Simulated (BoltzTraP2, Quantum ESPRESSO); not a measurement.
# Strain and the band edges of HfS2, part 2 of 3

Aim: how do the band edges of HfS2 move and split under small strains?

Quantum ESPRESSO 7.5; DFT PBE, scalar-relativistic, plane waves, PseudoDojo norm-conserving pseudopotentials.

So far. Step 2 (Ground state): At this level the gap is 1.23 eV on the k-mesh of the self-consistent run, which can miss the band edges. Step 3 (Curvature at the band edges): The refined gap is 1.206 eV, 26 meV under the value on the ground-state mesh, which misses an extremum. Spin–orbit coupling is left out, and with these heavy atoms it can move the edges and change the masses.

**8. Ground state of the strained cell: along x, +1 %**

A stretch along x gives the potentials and stresses for that axis.

The cell differs from the one that the last finished run ended in (a 3.603 → 3.676 Å, b 3.603 → 3.649 Å, c 5.995 → 6.056 Å, γ 120.0 → 120.2°).

Contents of relax.in:

```
&CONTROL
  calculation   = 'relax'
  prefix        = 'x'
  outdir        = './tmp'
  pseudo_dir    = './pseudo'
  tprnfor       = .true.
  tstress       = .true.
  forc_conv_thr = 2.0d-05
  etot_conv_thr = 1.0d-07
  nstep         = 40
/
&SYSTEM
  ibrav       = 0
  nat         = 3
  ntyp        = 2
  ecutwfc     = 58.0
  occupations = 'fixed'
  nbnd        = 14
/
&ELECTRONS
  conv_thr         = 1.0d-10
  mixing_beta      = 0.7
  electron_maxstep = 100
/
&IONS
/
ATOMIC_SPECIES
 Hf    178.4900  Hf.upf
 S      32.0600  S.upf
CELL_PARAMETERS angstrom
     3.676060640    0.000000000    0.000000000
    -1.838030320    3.152042000    0.000000000
     0.000000000    0.000000000    6.055562000
ATOMIC_POSITIONS crystal
 Hf     0.000000000   0.000000000   0.000000000
 S      0.666667000   0.333333000   0.763952000
 S      0.333333000   0.666667000   0.236048000
K_POINTS automatic
 9 9 4 0 0 0
```

Started as:

```bash
$ OMP_NUM_THREADS=1 mpirun -n 8 pw.x -nk 8 -in relax.in > relax.out
```

The log of the run:

```text
[banner, memory and clock lines left out]
Program PWSCF v.7.5

     Message from routine setup:
     using ibrav=0 with symmetry is DISCOURAGED, use correct ibrav instead

     G-vector sticks info

     bravais-lattice index     =            0
     lattice parameter (alat)  =       6.9467  a.u.
     unit-cell volume          =     473.5063 (a.u.)^3
     number of atoms/cell      =            3
     number of atomic types    =            2
     number of electrons       =        24.00
[...]
bfgs converged in   9 scf cycles and   8 bfgs steps
     (criteria: energy <  1.0E-07 Ry, force <  2.0E-05 Ry/Bohr)

     End of BFGS Geometry Optimization

     Final energy             =    -157.1886285695 Ry

     File ./tmp/x.bfgs deleted, as requested
Begin final coordinates

ATOMIC_POSITIONS (crystal)
[...]
S                0.6659637401        0.3319264801        0.7626194457
S                0.3340362599        0.6680735199        0.2373805543
End final coordinates

     XML data file, charge density, pseudopotentials, collected wavefunctions
[key lines of the parts left out:]
!    total energy              =    -157.18862857 Ry
convergence has been achieved in   6 iterations
```

The job ended after 2.7 min (8 MPI ranks of Arm Neoverse N1, shared host; peak memory 0.17 GiB).

Step by step:

```
step  energy less that of the first step (eV)  largest force (eV/Å)
   1                                   0.0000                0.1028
   2                                  -0.0004                0.0784
   3                                  -0.0007                0.0518
   4                                  -0.0009                0.0139
   5                                  -0.0009                0.0066
   6                                  -0.0009                0.0055
   7                                  -0.0009                0.0040
   8                                  -0.0009                0.0015
   9                                  -0.0009                0.0001
```

Final coordinates:

```
CELL_PARAMETERS angstrom
3.67606 0.00000 0.00000
-1.83803 3.15204 0.00000
0.00000 0.00000 6.05556
ATOMIC_POSITIONS crystal
Hf 0.00000 0.00000 0.00000
S 0.66596 0.33193 0.76262
S 0.33404 0.66807 0.23738
```

The relaxation ends 0.3 meV an atom lower, with a largest force of 5.9e-5 eV/Å.

**9. Strained cell: along x, +1 %**

Contents of bands.in:

```
&CONTROL
  verbosity = 'high'
  calculation   = 'bands'
  prefix        = 'x'
  outdir        = './tmp'
  pseudo_dir    = './pseudo'
/
&SYSTEM
  nbnd = 18
  ibrav       = 0
  nat         = 3
  ntyp        = 2
  ecutwfc     = 58.0
  occupations = 'fixed'
/
&ELECTRONS
  diago_full_acc = .true.
  diago_thr_init = 1.0d-9
  conv_thr         = 1.0d-10
  mixing_beta      = 0.7
  electron_maxstep = 100
/
ATOMIC_SPECIES
 Hf    178.4900  Hf.upf
 S      32.0600  S.upf
CELL_PARAMETERS angstrom
     3.676060640    0.000000000    0.000000000
    -1.838030320    3.152042000    0.000000000
     0.000000000    0.000000000    6.055562000
ATOMIC_POSITIONS crystal
 Hf     0.000000000   0.000000000   0.000000000
 S      0.665963740   0.331926480   0.762619446
 S      0.334036260   0.668073520   0.237380554
K_POINTS crystal
 6
   0.500000000  0.500000000  0.500000000 1
   0.000000000  0.500000000  0.500000000 1
   0.500000000  0.000000000  0.500000000 1
  -0.118123812  0.118123812 -0.008365366 1
   0.000000000 -0.118123812 -0.008365366 1
  -0.118123812  0.000000000  0.008365366 1
```

Started as:

```bash
$ OMP_NUM_THREADS=1 mpirun -n 8 pw.x -nk 8 -in bands.in > bands.out
```

The log of the run:

```text
[banner, memory and clock lines left out]
Program PWSCF v.7.5

     Atomic positions and unit cell read from directory:
     ./tmp/x.save/

     Message from routine setup:
     using ibrav=0 with symmetry is DISCOURAGED, use correct ibrav instead

     Message from routine divide_et_impera:
     suboptimal parallelization: some nodes have no k-points

     G-vector sticks info

     bravais-lattice index     =            0
     lattice parameter (alat)  =       6.9467  a.u.
     unit-cell volume          =     473.5063 (a.u.)^3
     number of atoms/cell      =            3
[...]
-55.4500 -24.1614 -24.0502 -24.0255  -5.1571  -4.6107   1.8161   3.3423
[...]
12.5616  12.9843

          k = 0.5000 0.2916 0.3035 (  3516 PWs)   bands (ev):

[...]
12.5622  13.0328

          k =-0.1181 0.0689-0.0051 (  3529 PWs)   bands (ev):

[...]
12.0759  12.6961

     [... levels at further points cut ...]
          k =-0.1181-0.0689 0.0051 (  3529 PWs)   bands (ev):

   -55.4551 -24.0817 -24.0062 -23.9866  -6.1610  -4.7277   2.3095   3.7103
     4.0011   5.6263   6.2237   6.6131   8.6383   9.0964   9.5584  11.6543
    12.0759  12.6961

     XML data file, pseudopotentials, collected wavefunctions
```

It took 2.6 s on 8 MPI ranks; peak memory 0.17 GiB; 20 s of CPU time.

From the highest filled level of the list; bands 1 to 12 are filled. Levels at the listed points:

```
     k1       k2       k3  band 10 (eV)  band 11 (eV)  band 12 (eV)  band 13 (eV)  band 14 (eV)  band 15 (eV)
    0.5      0.5      0.5        -2.236        -1.045       -0.9071         1.191         3.955          4.09
      0      0.5      0.5        -2.245        -1.115       -0.8838         1.211         4.023         4.079
    0.5        0      0.5        -2.236        -1.045       -0.9071         1.191         3.955          4.09
-0.1181   0.1181  -0.0084       -0.9924       -0.3951       -0.0056         2.019         2.478          2.94
      0  -0.1181  -0.0084         -0.95       -0.4496             0         2.056          2.43         2.929
-0.1181        0   0.0084       -0.9924       -0.3951       -0.0056         2.019         2.478          2.94
```

**10. Ground state of the strained cell: along x, -1 %**

The same strain reversed: the difference of the two runs gives the linear term.

The cell differs from the one that the last finished run ended in (a 3.676 → 3.603 Å, b 3.649 → 3.631 Å, γ 120.2 → 119.8°).

Changes to relax.in since step 8:

```diff
@@ -30,4 +30,4 @@
 CELL_PARAMETERS angstrom
-     3.676060640    0.000000000    0.000000000
-    -1.838030320    3.152042000    0.000000000
+     3.603267360    0.000000000    0.000000000
+    -1.801633680    3.152042000    0.000000000
      0.000000000    0.000000000    6.055562000
```

Started as:

```bash
$ OMP_NUM_THREADS=1 mpirun -n 8 pw.x -nk 8 -in relax.in > relax.out
```

The log of the run:

```text
[banner, memory and clock lines left out]
Program PWSCF v.7.5

     Message from routine setup:
     using ibrav=0 with symmetry is DISCOURAGED, use correct ibrav instead

     G-vector sticks info

     bravais-lattice index     =            0
     lattice parameter (alat)  =       6.8092  a.u.
     unit-cell volume          =     464.1299 (a.u.)^3
     number of atoms/cell      =            3
     number of atomic types    =            2
     number of electrons       =        24.00
[...]
bfgs converged in   9 scf cycles and   8 bfgs steps
     (criteria: energy <  1.0E-07 Ry, force <  2.0E-05 Ry/Bohr)

     End of BFGS Geometry Optimization

     Final energy             =    -157.1881862967 Ry

     File ./tmp/x.bfgs deleted, as requested
Begin final coordinates

ATOMIC_POSITIONS (crystal)
[...]
S                0.6673964155        0.3347918309        0.7599252909
S                0.3326035845        0.6652081691        0.2400747091
End final coordinates

     XML data file, charge density, pseudopotentials, collected wavefunctions
[key lines of the parts left out:]
!    total energy              =    -157.18818630 Ry
convergence has been achieved in   7 iterations
```

Wall time 2.7 min (8 MPI ranks); peak memory 0.17 GiB.

Step by step:

```
step  energy less that of the first step (eV)  largest force (eV/Å)
   1                                   0.0000                0.3062
   2                                  -0.0034                0.2274
   3                                  -0.0059                0.1415
   4                                  -0.0075                0.0154
   5                                  -0.0075                0.0066
   6                                  -0.0075                0.0055
   7                                  -0.0076                0.0041
   8                                  -0.0076                0.0020
   9                                  -0.0076                0.0000
```

The atoms that moved most (Å):

```
atom     dx      dy      dz  length
  S3  0.000  -0.005   0.024   0.025
  S2  0.000   0.005  -0.024   0.025
```

The relaxed structure:

```
CELL_PARAMETERS angstrom
3.60327 0.00000 0.00000
-1.80163 3.15204 0.00000
0.00000 0.00000 6.05556
ATOMIC_POSITIONS crystal
Hf 0.00000 0.00000 0.00000
S 0.66740 0.33479 0.75993
S 0.33260 0.66521 0.24007
```

The relaxation ends 2.5 meV an atom lower, with a largest force of 2.4e-5 eV/Å.

**11. Strained cell: along x, -1 %**

Changes to bands.in since step 9:

```diff
@@ -26,4 +26,4 @@
 CELL_PARAMETERS angstrom
-     3.676060640    0.000000000    0.000000000
-    -1.838030320    3.152042000    0.000000000
+     3.603267360    0.000000000    0.000000000
+    -1.801633680    3.152042000    0.000000000
      0.000000000    0.000000000    6.055562000
@@ -31,4 +31,4 @@
  Hf     0.000000000   0.000000000   0.000000000
- S      0.665963740   0.331926480   0.762619446
- S      0.334036260   0.668073520   0.237380554
+ S      0.667396416   0.334791831   0.759925291
+ S      0.332603584   0.665208169   0.240074709
 K_POINTS crystal
```

Started as:

```bash
$ OMP_NUM_THREADS=1 mpirun -n 8 pw.x -nk 8 -in bands.in > bands.out
```

The log of the run:

```text
[banner, memory and clock lines left out]
Program PWSCF v.7.5

     Atomic positions and unit cell read from directory:
     ./tmp/x.save/

     Message from routine setup:
     using ibrav=0 with symmetry is DISCOURAGED, use correct ibrav instead

     Message from routine divide_et_impera:
     suboptimal parallelization: some nodes have no k-points

     G-vector sticks info

     bravais-lattice index     =            0
     lattice parameter (alat)  =       6.8092  a.u.
     unit-cell volume          =     464.1299 (a.u.)^3
     number of atoms/cell      =            3
[...]
-55.1353 -23.8692 -23.7440 -23.7160  -4.9646  -4.3983   1.9771   3.5122
[...]
12.8420  13.2921

          k = 0.5000 0.2858 0.2975 (  3464 PWs)   bands (ev):

[...]
12.8365  13.2395

          k =-0.1181 0.0675-0.0050 (  3467 PWs)   bands (ev):

[...]
12.3148  13.0588

     [... levels at further points cut ...]
          k =-0.1181-0.0675 0.0050 (  3467 PWs)   bands (ev):

   -55.1408 -23.7771 -23.7005 -23.6813  -5.9755  -4.5310   2.4457   4.0027
     4.2652   5.9225   6.4707   6.8391   8.9210   9.3521   9.7474  11.9442
    12.3148  13.0588

     XML data file, pseudopotentials, collected wavefunctions
```

Run time: 2.5 s. Hardware: 8 MPI ranks; peak memory 0.17 GiB; 19 s of CPU time.

From the highest filled level of the list; bands 1 to 12 are filled. Levels at the listed points:

```
     k1       k2       k3  band 10 (eV)  band 11 (eV)  band 12 (eV)  band 13 (eV)  band 14 (eV)  band 15 (eV)
    0.5      0.5      0.5        -2.302        -1.011       -0.8933         1.146         4.139         4.311
      0      0.5      0.5        -2.297       -0.9373        -0.917         1.123         4.145         4.245
    0.5        0      0.5        -2.302        -1.011       -0.8933         1.146         4.139         4.311
-0.1181   0.1181  -0.0084       -0.9166       -0.3684             0         2.082         2.513         2.908
      0  -0.1181  -0.0084       -0.9611       -0.3112       -0.0063         2.041         2.566          2.92
-0.1181        0   0.0084       -0.9166       -0.3684             0         2.082         2.513         2.908
```

**12. Ground state of the strained cell: along z, +1 %**

A stretch along z gives the potentials and stresses for that axis.

The cell differs from the one that the last finished run ended in (a 3.603 → 3.640 Å, b 3.631 → 3.640 Å, c 6.056 → 6.116 Å, γ 119.8 → 120.0°).

Changes to relax.in since step 10:

```diff
@@ -30,5 +30,5 @@
 CELL_PARAMETERS angstrom
-     3.603267360    0.000000000    0.000000000
-    -1.801633680    3.152042000    0.000000000
-     0.000000000    0.000000000    6.055562000
+     3.639664000    0.000000000    0.000000000
+    -1.819832000    3.152042000    0.000000000
+     0.000000000    0.000000000    6.116117620
 ATOMIC_POSITIONS crystal
```

Started as:

```bash
$ OMP_NUM_THREADS=1 mpirun -n 8 pw.x -nk 8 -in relax.in > relax.out
```

The log of the run:

```text
[banner, memory and clock lines left out]
Program PWSCF v.7.5

     Message from routine setup:
     using ibrav=0 with symmetry is DISCOURAGED, use correct ibrav instead

     G-vector sticks info

     bravais-lattice index     =            0
     lattice parameter (alat)  =       6.8780  a.u.
     unit-cell volume          =     473.5063 (a.u.)^3
     number of atoms/cell      =            3
     number of atomic types    =            2
     number of electrons       =        24.00
[...]
bfgs converged in   5 scf cycles and   4 bfgs steps
     (criteria: energy <  1.0E-07 Ry, force <  2.0E-05 Ry/Bohr)

     End of BFGS Geometry Optimization

     Final energy             =    -157.1889335253 Ry

     File ./tmp/x.bfgs deleted, as requested
Begin final coordinates

ATOMIC_POSITIONS (crystal)
[...]
S                0.6666670000        0.3333330000        0.7634917563
S                0.3333330000        0.6666670000        0.2365082437
End final coordinates

     XML data file, charge density, pseudopotentials, collected wavefunctions
[key lines of the parts left out:]
!    total energy              =    -157.18893353 Ry
convergence has been achieved in   7 iterations
```

Run time: 56 s. Hardware: 8 MPI ranks; peak memory 0.17 GiB; 7.5 min of CPU time.

**13. Strained cell: along z, +1 %**

Changes to bands.in since step 11:

```diff
@@ -26,9 +26,9 @@
 CELL_PARAMETERS angstrom
-     3.603267360    0.000000000    0.000000000
-    -1.801633680    3.152042000    0.000000000
-     0.000000000    0.000000000    6.055562000
+     3.639664000    0.000000000    0.000000000
+    -1.819832000    3.152042000    0.000000000
+     0.000000000    0.000000000    6.116117620
 ATOMIC_POSITIONS crystal
  Hf     0.000000000   0.000000000   0.000000000
- S      0.667396416   0.334791831   0.759925291
- S      0.332603584   0.665208169   0.240074709
+ S      0.666667000   0.333333000   0.763491756
+ S      0.333333000   0.666667000   0.236508244
 K_POINTS crystal
```

Started as:

```bash
$ OMP_NUM_THREADS=1 mpirun -n 8 pw.x -nk 8 -in bands.in > bands.out
```

The log of the run:

```text
[banner, memory and clock lines left out]
Program PWSCF v.7.5

     Atomic positions and unit cell read from directory:
     ./tmp/x.save/

     Message from routine setup:
     using ibrav=0 with symmetry is DISCOURAGED, use correct ibrav instead

     Message from routine divide_et_impera:
     suboptimal parallelization: some nodes have no k-points

     G-vector sticks info

     bravais-lattice index     =            0
     lattice parameter (alat)  =       6.8780  a.u.
     unit-cell volume          =     473.5063 (a.u.)^3
     number of atoms/cell      =            3
[...]
-55.4270 -24.1488 -24.0306 -24.0048  -5.1842  -4.6366   1.7765   3.3220
[...]
12.5860  12.9919

          k = 0.5000 0.2887 0.2975 (  3548 PWs)   bands (ev):

[...]
12.5860  12.9919

          k =-0.1181 0.0682-0.0050 (  3552 PWs)   bands (ev):

[...]
12.0752  12.7166

     [... levels at further points cut ...]
          k =-0.1181-0.0682 0.0050 (  3552 PWs)   bands (ev):

   -55.4323 -24.0627 -23.9873 -23.9679  -6.1854  -4.7712   2.2784   3.7249
     4.0070   5.6430   6.2144   6.5594   8.6469   9.0936   9.5195  11.6711
    12.0752  12.7166

     XML data file, pseudopotentials, collected wavefunctions
```

Elapsed: 2.5 s, on 8 MPI ranks; peak memory 0.17 GiB.

From the highest filled level of the list; bands 1 to 12 are filled. Levels at the listed points:

```
     k1       k2       k3  band 10 (eV)  band 11 (eV)  band 12 (eV)  band 13 (eV)  band 14 (eV)  band 15 (eV)
    0.5      0.5      0.5        -2.236       -0.9958       -0.8931         1.207         4.122           4.2
      0      0.5      0.5        -2.236       -0.9958       -0.8931         1.207         4.122           4.2
    0.5        0      0.5        -2.236       -0.9958       -0.8931         1.207         4.122           4.2
-0.1181   0.1181  -0.0084       -0.9164        -0.345             0         2.087         2.534          2.96
      0  -0.1181  -0.0084       -0.9164        -0.345             0         2.087         2.534          2.96
-0.1181        0   0.0084       -0.9164        -0.345             0         2.087         2.534          2.96
```

**14. Ground state of the strained cell: along z, -1 %**

The same strain reversed: the difference of the two runs gives the linear term.

The cell differs from the one that the last finished run ended in (c 6.116 → 5.995 Å).

Changes to relax.in since step 12:

```diff
@@ -32,3 +32,3 @@
     -1.819832000    3.152042000    0.000000000
-     0.000000000    0.000000000    6.116117620
+     0.000000000    0.000000000    5.995006380
 ATOMIC_POSITIONS crystal
```

Started as:

```bash
$ OMP_NUM_THREADS=1 mpirun -n 8 pw.x -nk 8 -in relax.in > relax.out
```

The log of the run:

```text
[banner, memory and clock lines left out]
Program PWSCF v.7.5

     Message from routine setup:
     using ibrav=0 with symmetry is DISCOURAGED, use correct ibrav instead

     G-vector sticks info

     bravais-lattice index     =            0
     lattice parameter (alat)  =       6.8780  a.u.
     unit-cell volume          =     464.1299 (a.u.)^3
     number of atoms/cell      =            3
     number of atomic types    =            2
     number of electrons       =        24.00
[...]
bfgs converged in   6 scf cycles and   5 bfgs steps
     (criteria: energy <  1.0E-07 Ry, force <  2.0E-05 Ry/Bohr)

     End of BFGS Geometry Optimization

     Final energy             =    -157.1882426509 Ry

     File ./tmp/x.bfgs deleted, as requested
Begin final coordinates

ATOMIC_POSITIONS (crystal)
[...]
S                0.6666670000        0.3333330000        0.7590309240
S                0.3333330000        0.6666670000        0.2409690760
End final coordinates

     XML data file, charge density, pseudopotentials, collected wavefunctions
[key lines of the parts left out:]
!    total energy              =    -157.18824265 Ry
convergence has been achieved in   3 iterations
```

It took 61 s on 8 MPI ranks; peak memory 0.17 GiB; 8.1 min of CPU time.

The relaxation ends 3.6 meV an atom lower, with a largest force of 6.2e-5 eV/Å.

(Part 2 of 3 ends here.)

[Launcher and loader lines and one remark on files are left out of these logs.]

[Logs are printed without paths, hosts, clocks, repeated set-up lines and the standing remarks that a program may print on its own settings, such as how far it seeks lower states.]

[Hosts, paths, dates, database ids (printed as entryN), source tags and the programs' standing remarks are cut or masked in the printed files.]
